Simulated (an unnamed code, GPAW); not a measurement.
# NaTaS3 (model structure): what the settings do to the optical spectrum, part 2 of 2

Aim: to see which settings the spectrum of NaTaS3 (model structure) depends on, and what each costs. The structure is a model built here, which may or may not match a known phase. It was built so: All K replaced by Na and O replaced by S in the Pm-3m structure of KTaO3. The cell is first relaxed with the unnamed code.

GPAW 26.7.0; DFT, PBE, plane-wave PAW (GPAW data sets), scalar-relativistic, RPA, optical limit.

So far. Step 3 (Ground state): There are states at the Fermi level within the smearing, so the occupations stay smeared and the carriers get a Drude term.

## (7) Tetrahedron sum

Tetrahedron integration interpolates energies linearly between mesh points.

df.py

```python
from gpaw.response.df import DielectricFunction

df = DielectricFunction('full.gpw', frequencies={'type': 'nonlinear', 'domega0': 0.03, 'omega2': 8},
                        ecut=30,
                        eta=0.2,
                        nbands=57,
                        integrationmode='tetrahedron integration',
                        rate=0.1,
                        txt='df.txt')
for direction in ['x']:
    df.get_dielectric_function(xc='RPA', direction=direction, filename=f'df_{direction}.csv')
```

On the command line:

```console
> OMP_NUM_THREADS=1 python df.py
```

What it wrote:

```text
Using integrator: TetrahedronIntegrator
NonLinearFrequencyDescriptor(from 0.000 to 92.916 eV, 534 points)
Nonperiodic BCs:  [False False False]
Using integrator: TetrahedronIntegrator
NonLinearFrequencyDescriptor(from 0.000 to 92.916 eV, 534 points)
Nonperiodic BCs:  [False False False]
Using integrator: TetrahedronIntegrator

Calculating chi0 body with:
    Ground state adapter containing:
    Number of spins: 1
    Number of kpoints: 512
    Number of irreducible kpoints: 35
    Number of completely occupied states: 16
    Number of partially occupied states: 22

[...]
In total 48 allowed symmetries.

35 groups of equivalent kpoints. 93.1640625% reduction.

Calculating drude chi0 with:
    Number of frequency points:534
    Plasma frequency decay rate: 0.1 eV

    Ground state adapter containing:
    Number of spins: 1
    Number of kpoints: 512
    Number of irreducible kpoints: 35
    Number of completely occupied states: 16
    Number of partially occupied states: 22

Symmetries of q_c:
    Direct symmetries (Uq -> q): 48
    Indirect symmetries (TUq -> q): 0
In total 48 allowed symmetries.

35 groups of equivalent kpoints. 93.1640625% reduction.

Plasma frequency:
[[2.31+0.j 0.  +0.j 0.  +0.j]
 [0.  -0.j 2.31+0.j 0.  +0.j]
 [0.  +0.j 0.  +0.j 2.31+0.j]]
```

The tetrahedron sum gives smoother curves; where it departs from the point sum, at least one of the two isn't converged on this mesh.

The Im ε has structure finer than the step of the table below, so its rows give means over 0.5 eV, whole bins alone (the curve runs from 0.305 to 15.0 eV). Peaks (eV: height): base run 1.52: 16.9, 2.43: 12.1; tetrahedron sum 1.66: 11.1, 2.59: 11.4, 6.93: 4.23.

The runs together. Im ε against photon energy; means over each step:

| photon energy (eV) | base run | tetrahedron sum |
| --- | --- | --- |
| 1.0 | 4.40 | 6.34 |
| 1.5 | 12.9 | 9.65 |
| 2.0 | 7.41 | 9.49 |
| 2.5 | 11.5 | 10.8 |
| 3.0 | 7.48 | 8.16 |
| 3.5 | 4.28 | 4.87 |
| 4.0 | 3.47 | 3.53 |
| 4.5 | 3.00 | 3.03 |
| 5.0 | 2.95 | 2.85 |
| 5.5 | 2.98 | 3.13 |
| 6.0 | 4.12 | 3.92 |
| 6.5 | 3.57 | 4.09 |
| 7.0 | 4.26 | 4.16 |
| 7.5 | 3.67 | 3.69 |
| 8.0 | 2.93 | 3.28 |
| 8.5 | 2.70 | 3.03 |
| 9.0 | 2.72 | 2.61 |
| 9.5 | 2.44 | 2.31 |
| 10.0 | 1.95 | 1.99 |
| 10.5 | 1.51 | 1.68 |
| 11.0 | 1.44 | 1.50 |
| 11.5 | 1.31 | 1.34 |
| 12.0 | 1.18 | 1.21 |
| 12.5 | 1.14 | 1.15 |
| 13.0 | 1.04 | 1.08 |
| 13.5 | 0.966 | 0.978 |
| 14.0 | 1.01 | 1.01 |
| 14.5 | 1.09 | 1.10 |

## (8) Fewer bands

The geometry of step 5 again, with the band count changed.

How many empty bands does the window need?

Changes to df.py since step 7:

```diff
@@ -5,4 +5,3 @@
                         eta=0.2,
-                        nbands=57,
-                        integrationmode='tetrahedron integration',
+                        nbands=31,
                         rate=0.1,
```

On the command line:

```console
> OMP_NUM_THREADS=1 python df.py
```

What it wrote:

```text
Using integrator: PointIntegrator
NonLinearFrequencyDescriptor(from 0.000 to 79.533 eV, 519 points)
Nonperiodic BCs:  [False False False]
Using integrator: PointIntegrator
NonLinearFrequencyDescriptor(from 0.000 to 79.533 eV, 519 points)
Nonperiodic BCs:  [False False False]
Using integrator: PointIntegrator

Calculating chi0 body with:
    Ground state adapter containing:
    Number of spins: 1
    Number of kpoints: 512
    Number of irreducible kpoints: 35
    Number of completely occupied states: 16
    Number of partially occupied states: 22

[...]
Integral kind: spectral function wings

Calculating drude chi0 with:
    Number of frequency points:519
    Plasma frequency decay rate: 0.1 eV

    Ground state adapter containing:
    Number of spins: 1
    Number of kpoints: 512
    Number of irreducible kpoints: 35
    Number of completely occupied states: 16
    Number of partially occupied states: 22

Symmetries of q_c:
    Direct symmetries (Uq -> q): 48
    Indirect symmetries (TUq -> q): 0
In total 48 allowed symmetries.

35 groups of equivalent kpoints. 93.1640625% reduction.

Integral kind: intraband
Plasma frequency:
[[2.23-0.j 0.  -0.j 0.  +0.j]
 [0.  -0.j 2.23-0.j 0.  +0.j]
 [0.  +0.j 0.  +0.j 2.23-0.j]]
```

The runs together. Table of Im ε by photon energy; read off at these points:

| photon energy (eV) | base run | fewer bands |
| --- | --- | --- |
| 0.50 | 10.6 | 10.6 |
| 1.00 | 3.79 | 3.73 |
| 1.50 | 16.5 | 16.1 |
| 2.00 | 6.21 | 6.07 |
| 2.43 | 12.1 | 11.8 |
| 2.50 | 11.9 | 11.7 |
| 3.00 | 7.36 | 7.42 |
| 3.50 | 4.18 | 4.18 |
| 4.00 | 3.37 | 3.37 |
| 4.50 | 3.20 | 3.16 |
| 5.00 | 3.12 | 3.09 |
| 5.50 | 2.77 | 2.70 |
| 6.00 | 4.45 | 4.42 |
| 6.50 | 3.53 | 3.55 |
| 7.00 | 4.42 | 4.51 |
| 7.50 | 3.68 | 3.81 |
| 8.00 | 2.86 | - |
| 8.50 | 2.66 | - |
| 9.00 | 2.78 | - |
| 9.50 | 2.45 | - |
| 10.00 | 1.95 | - |
| 10.50 | 1.49 | - |
| 11.00 | 1.46 | - |
| 11.50 | 1.32 | - |
| 12.00 | 1.18 | - |
| 12.50 | 1.15 | - |
| 13.00 | 1.05 | - |
| 13.50 | 0.970 | - |
| 14.00 | 1.01 | - |
| 14.50 | 1.10 | - |

## (9) What came out

What this shows: The carriers' damping of 0.1 eV is typed, not computed; it shapes the response at the lowest energies. The run has no spin polarisation; magnetic order or correlation, untested here, could change the spectrum. Spin-orbit coupling is left out although heavy atoms are present. The cell grew by 24 % in the relaxation, which can come from the guessed start or, where layers or molecules are weakly bound, from the missing dispersion term; a larger cell lowers ε. In this version of GPAW the matrix elements of the optical limit are incomplete, which can lower ε − 1 by up to a tenth where first-row anions or d states rule, and shift it by more in d metals. GPAW's carrier term has the form −ωp²/(ω + i·rate)², which damps like twice the rate and fails at low energy, so the curves leave the lowest energies out. In the base run the sum runs over mesh points 0.16 Å⁻¹ apart with no interpolation, so peaks are partly noise of the mesh, and the Drude plasma energy, a sum over the Fermi surface, isn't converged.

[Machine, clock and banner lines and Python warnings are left out of the logs.]

[Logs are printed without paths, hosts, clocks, repeated set-up lines and the standing remarks that a program may print on its own settings, such as how far it seeks lower states.]

[Hosts, paths, dates, database ids (printed as entryN), source tags and the programs' standing remarks are cut or masked in the printed files.]
